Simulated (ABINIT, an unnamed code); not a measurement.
# Converging GW for BaF2 (Frankdicksonite) in ABINIT

Wanted: a converged G0W0 gap of BaF2 (Frankdicksonite), or an estimate of the limit.

Calculated with ABINIT 10.8.3; LDA and many-body steps on it, plane waves.

Report form: the programs' logs are mostly left out.

## (1) Set-up

The structure is cubic, space group Fm-3m (No. 225). The conventional cell has a = 6.200 Å, b = 6.200 Å, c = 6.200 Å, α = 90.00°, β = 90.00°, γ = 90.00°. Nearest to Ba lie 8 F at 2.68 Å. Nearest to F lie 4 Ba at 2.68 Å. Farther neighbours and most contacts between anions are not listed.

The cell and positions come from the Crystallography Open Database and are kept as given unless a step says otherwise. Spin-orbit coupling is left out unless a step names it.

## (2) Empty states on the mesh, 4×4×4 mesh, 155 bands

This step: ABINIT 10.8.3; DFT, LDA, plane waves, norm-conserving pseudopotentials.

The sums over transitions need many empty states on a uniform mesh; this step solves for them.

run.abi

```
acell 3*1.0 Angstrom
rprim 
  0.000000000000 3.100050000000 3.100050000000
  3.100050000000 0.000000000000 3.100050000000
  3.100050000000 3.100050000000 0.000000000000
ntypat 2
znucl 56 9
natom 3
typat 1 2 2
xred 
  0.000000000000 0.000000000000 0.000000000000
  0.250000000000 0.250000000000 0.250000000000
  0.750000000000 0.750000000000 0.750000000000
pp_dirpath "pseudos"
pseudos "Ba.upf, F.upf"
ecut 36
ngkpt 4 4 4
nshiftk 1
shiftk 0 0 0
kptopt 1
chksymbreak 0
irdden 1
istwfk *1
nband 155
prtvol 0
optdriver 6
gwr_task "HDIAGO"
paral_kgb 0
occopt 1
indata_prefix "in"
outdata_prefix "out"
tmpdata_prefix "tmp"
```

Command:

```
> OMP_NUM_THREADS=1 mpirun -n 4 abinit run.abi > log
```

Elapsed: 85 s, on 4 MPI ranks of Arm Neoverse V2, shared host; peak memory 3.9 GiB.

Numbers from this step:

```yaml
gap: 6.433 eV
k_of_the_valence_top: -0.25, 0.25, 0
k_of_the_conduction_bottom: 0, 0, 0
least_direct_gap: 6.526 eV
k_points_computed: 8
lowest_point_of_the_top_converged_band_above_the_valence_top: 94.5661 eV
```

On this mesh the gap is 6.433 eV.

The density comes from a self-consistent run that is not shown.

## (3) Screening, 4×4×4 mesh, 28 bands, screening to 62.6 eV

The RPA dielectric matrix is built and inverted for each q.

This step: RPA screening on LDA, plane waves, norm-conserving pseudopotentials.

run.abi: that of step 2 with these lines changed.

```diff
@@ -21,10 +21,11 @@
 chksymbreak 0
-irdden 1
 istwfk *1
-nband 155
-prtvol 0
-optdriver 6
-gwr_task "HDIAGO"
-paral_kgb 0
 occopt 1
+irdwfk 1
+optdriver 3
+nband 28
+ecuteps 2.3
+inclvkb 2
+awtr 1
+symchi 1
 indata_prefix "in"
```

It took 4.5 s on 4 MPI ranks; peak memory 0.55 GiB; 18 s of CPU time.

Numbers from this step:

```yaml
eps_infinity_with_local_fields_on_this_mesh_along_the_program_s_q_direction: 2.250
the_same_without_local_fields: 2.473
plasma_frequency: 23.57 eV
plane_waves_in_the_screening_matrix: 59
```

Local fields lower ε∞ by 9 %.

## (4) 28 bands, 62.6 eV

The self-energy is evaluated for the states that the input lists, and the levels follow from it, in one-shot runs by the linearised quasiparticle equation.

This step: G0W0 on LDA, plane waves, norm-conserving pseudopotentials.

run.abi: that of step 3 with these lines changed.

```diff
@@ -24,8 +24,17 @@
 irdwfk 1
-optdriver 3
+optdriver 4
 nband 28
+gwcalctyp 0
+ecutsigx 36
+symsigma 1
+nkptgw 2
+kptgw 
+  -0.2500000000 0.2500000000 0.0000000000
+  0.0000000000 0.0000000000 0.0000000000
+bdgw 
+  11 14
+  10 15
 ecuteps 2.3
-inclvkb 2
-awtr 1
-symchi 1
+irdscr 1
+ppmodel 1
 indata_prefix "in"
```

Elapsed: 3.1 s, on 4 MPI ranks; peak memory 0.45 GiB.

This step gave:

```yaml
g0w0_gap_on_the_points_computed: 10.28 eV
starting_gap_on_the_mesh: 6.433 eV
k_of_the_valence_top: -0.25, 0.25, 0
k_of_the_conduction_bottom: 0, 0, 0
z_at_the_valence_top: 0.796
z_at_the_conduction_bottom: 0.893
least_direct_g0w0_gap_on_the_computed_points: 10.40 eV
```

The gap on the mesh goes from 6.43 eV to 10.28 eV, a correction of +3.85 eV.

## (5) Screening, 4×4×4 mesh, 67 bands, screening to 114.3 eV

This step: RPA screening on LDA, plane waves, norm-conserving pseudopotentials.

run.abi: that of step 4 with these lines changed.

```diff
@@ -24,17 +24,8 @@
 irdwfk 1
-optdriver 4
-nband 28
-gwcalctyp 0
-ecutsigx 36
-symsigma 1
-nkptgw 2
-kptgw 
-  -0.2500000000 0.2500000000 0.0000000000
-  0.0000000000 0.0000000000 0.0000000000
-bdgw 
-  11 14
-  10 15
-ecuteps 2.3
-irdscr 1
-ppmodel 1
+optdriver 3
+nband 67
+ecuteps 4.2
+inclvkb 2
+awtr 1
+symchi 1
 indata_prefix "in"
```

The job ended after 14 s (4 MPI ranks; peak memory 0.78 GiB; 57 s of CPU time).

This step gave:

| Quantity | Value |
| --- | --- |
| ε∞ with local fields, on this mesh, along the program's q direction | 2.305 |
| the same without local fields | 2.565 |
| plasma frequency | 23.57 eV |
| plane waves in the screening matrix | 169 |

## (6) 67 bands, 114.3 eV

This step: G0W0 on LDA, plane waves, norm-conserving pseudopotentials.

run.abi: that of step 5 with these lines changed.

```diff
@@ -24,8 +24,17 @@
 irdwfk 1
-optdriver 3
+optdriver 4
 nband 67
+gwcalctyp 0
+ecutsigx 36
+symsigma 1
+nkptgw 2
+kptgw 
+  -0.2500000000 0.2500000000 0.0000000000
+  0.0000000000 0.0000000000 0.0000000000
+bdgw 
+  11 14
+  10 15
 ecuteps 4.2
-inclvkb 2
-awtr 1
-symchi 1
+irdscr 1
+ppmodel 1
 indata_prefix "in"
```

Run time: 6.1 s. Hardware: 4 MPI ranks; peak memory 0.7 GiB; 24 s of CPU time.

Numbers from this step:

```yaml
g0w0_gap_on_the_points_computed: 9.637 eV
starting_gap_on_the_mesh: 6.433 eV
k_of_the_valence_top: -0.25, 0.25, 0
k_of_the_conduction_bottom: 0, 0, 0
z_at_the_valence_top: 0.793
z_at_the_conduction_bottom: 0.889
least_direct_g0w0_gap_on_the_computed_points: 9.751 eV
```

Against G0W0 in ABINIT (4×4×4 mesh, 28 bands, screening to 62.6 eV, Godby-Needs plasmon pole), the gap moves by −0.643 eV.

## (7) Screening, 4×4×4 mesh, 147 bands, screening to 176.9 eV

This step: RPA screening on LDA, plane waves, norm-conserving pseudopotentials.

run.abi: that of step 6 with these lines changed.

```diff
@@ -24,17 +24,8 @@
 irdwfk 1
-optdriver 4
-nband 67
-gwcalctyp 0
-ecutsigx 36
-symsigma 1
-nkptgw 2
-kptgw 
-  -0.2500000000 0.2500000000 0.0000000000
-  0.0000000000 0.0000000000 0.0000000000
-bdgw 
-  11 14
-  10 15
-ecuteps 4.2
-irdscr 1
-ppmodel 1
+optdriver 3
+nband 147
+ecuteps 6.5
+inclvkb 2
+awtr 1
+symchi 1
 indata_prefix "in"
```

Elapsed: 44 s, on 4 MPI ranks; peak memory 1.2 GiB; 2.9 min of CPU time.

Numbers from this step:

| Property | Result |
| --- | --- |
| ε∞ with local fields, on this mesh, along the program's q direction | 2.305 |
| the same without local fields | 2.581 |
| plasma frequency | 23.57 eV |
| plane waves in the screening matrix | 331 |

## (8) 147 bands, 176.9 eV

This step: G0W0 on LDA, plane waves, norm-conserving pseudopotentials.

run.abi: that of step 7 with these lines changed.

```diff
@@ -24,8 +24,17 @@
 irdwfk 1
-optdriver 3
+optdriver 4
 nband 147
+gwcalctyp 0
+ecutsigx 36
+symsigma 1
+nkptgw 2
+kptgw 
+  -0.2500000000 0.2500000000 0.0000000000
+  0.0000000000 0.0000000000 0.0000000000
+bdgw 
+  11 14
+  10 15
 ecuteps 6.5
-inclvkb 2
-awtr 1
-symchi 1
+irdscr 1
+ppmodel 1
 indata_prefix "in"
```

Wall time 27 s (4 MPI ranks); peak memory 1.3 GiB; 1.8 min of CPU time.

This step gave:

```
G0W0 gap on the points computed              : 9.643 eV
starting gap on the mesh                     : 6.433 eV
k of the valence top                         : -0.25, 0.25, 0
k of the conduction bottom                   : 0, 0, 0
least direct G0W0 gap on the computed points : 9.749 eV
```

Against G0W0 in ABINIT (4×4×4 mesh, 67 bands, screening to 114.3 eV, Godby-Needs plasmon pole), the gap moves by +0.006 eV.

## (9) The runs together

Times are wall times on 4 MPI ranks of Arm Neoverse V2, shared host, good to a factor of about two. A run's time includes the screening step that it read.

```csv
run,mesh,bands,screening cutoff (eV),DFT gap (eV),gap on the mesh (eV),direct (eV),ε∞ used,time
"28 bands, 62.6 eV",4×4×4,28,62.6,6.433,10.280,10.396,2.25,7.5 s
"67 bands, 114.3 eV",4×4×4,67,114.3,6.433,9.637,9.751,2.31,20 s
"147 bands, 176.9 eV",4×4×4,147,176.9,6.433,9.643,9.749,2.31,70 s
```

## (10) What came out

```json
{"28 bands, 62.6 eV": "10.280 eV", "67 bands, 114.3 eV": "9.637 eV", "147 bands, 176.9 eV": "9.643 eV", "known limits": "not at the basis limit; no spin-orbit coupling"}
```

What this shows: From the first rung to the last the gap moves by −0.64 eV for 9.3 times the time. The gap turns back along the series, so no limit is drawn from it. In the G0W0 runs levels were corrected at 2 k points alone, so a gap called «on the mesh» is the least over those, and an edge elsewhere would be missed. The many-body steps are scalar-relativistic: spin-orbit coupling is not in them.

[Paths, hosts, dates, memory and timing lines, banners, echoed tables and standing remarks are left out of the program output.]

[Logs are printed without paths, hosts, clocks, repeated set-up lines and the standing remarks that a program may print on its own settings, such as how far it seeks lower states.]

[Runs of the session that timed out or met a known fault of the program may be left out.]

[Hosts, paths, dates, database ids (printed as entryN), source tags and the programs' standing remarks are cut or masked in the printed files.]

[G0W0 gaps are taken among the corrected bands and points alone; a level outside them can change the order at an edge.]

[Where the unnamed code stands beside ABINIT at settings called matched, ABINIT's density can come from a denser mesh and the files from another edition; pairs whose starting gaps differed by over 0.03 eV were left out, so agreement reads better than it is.]
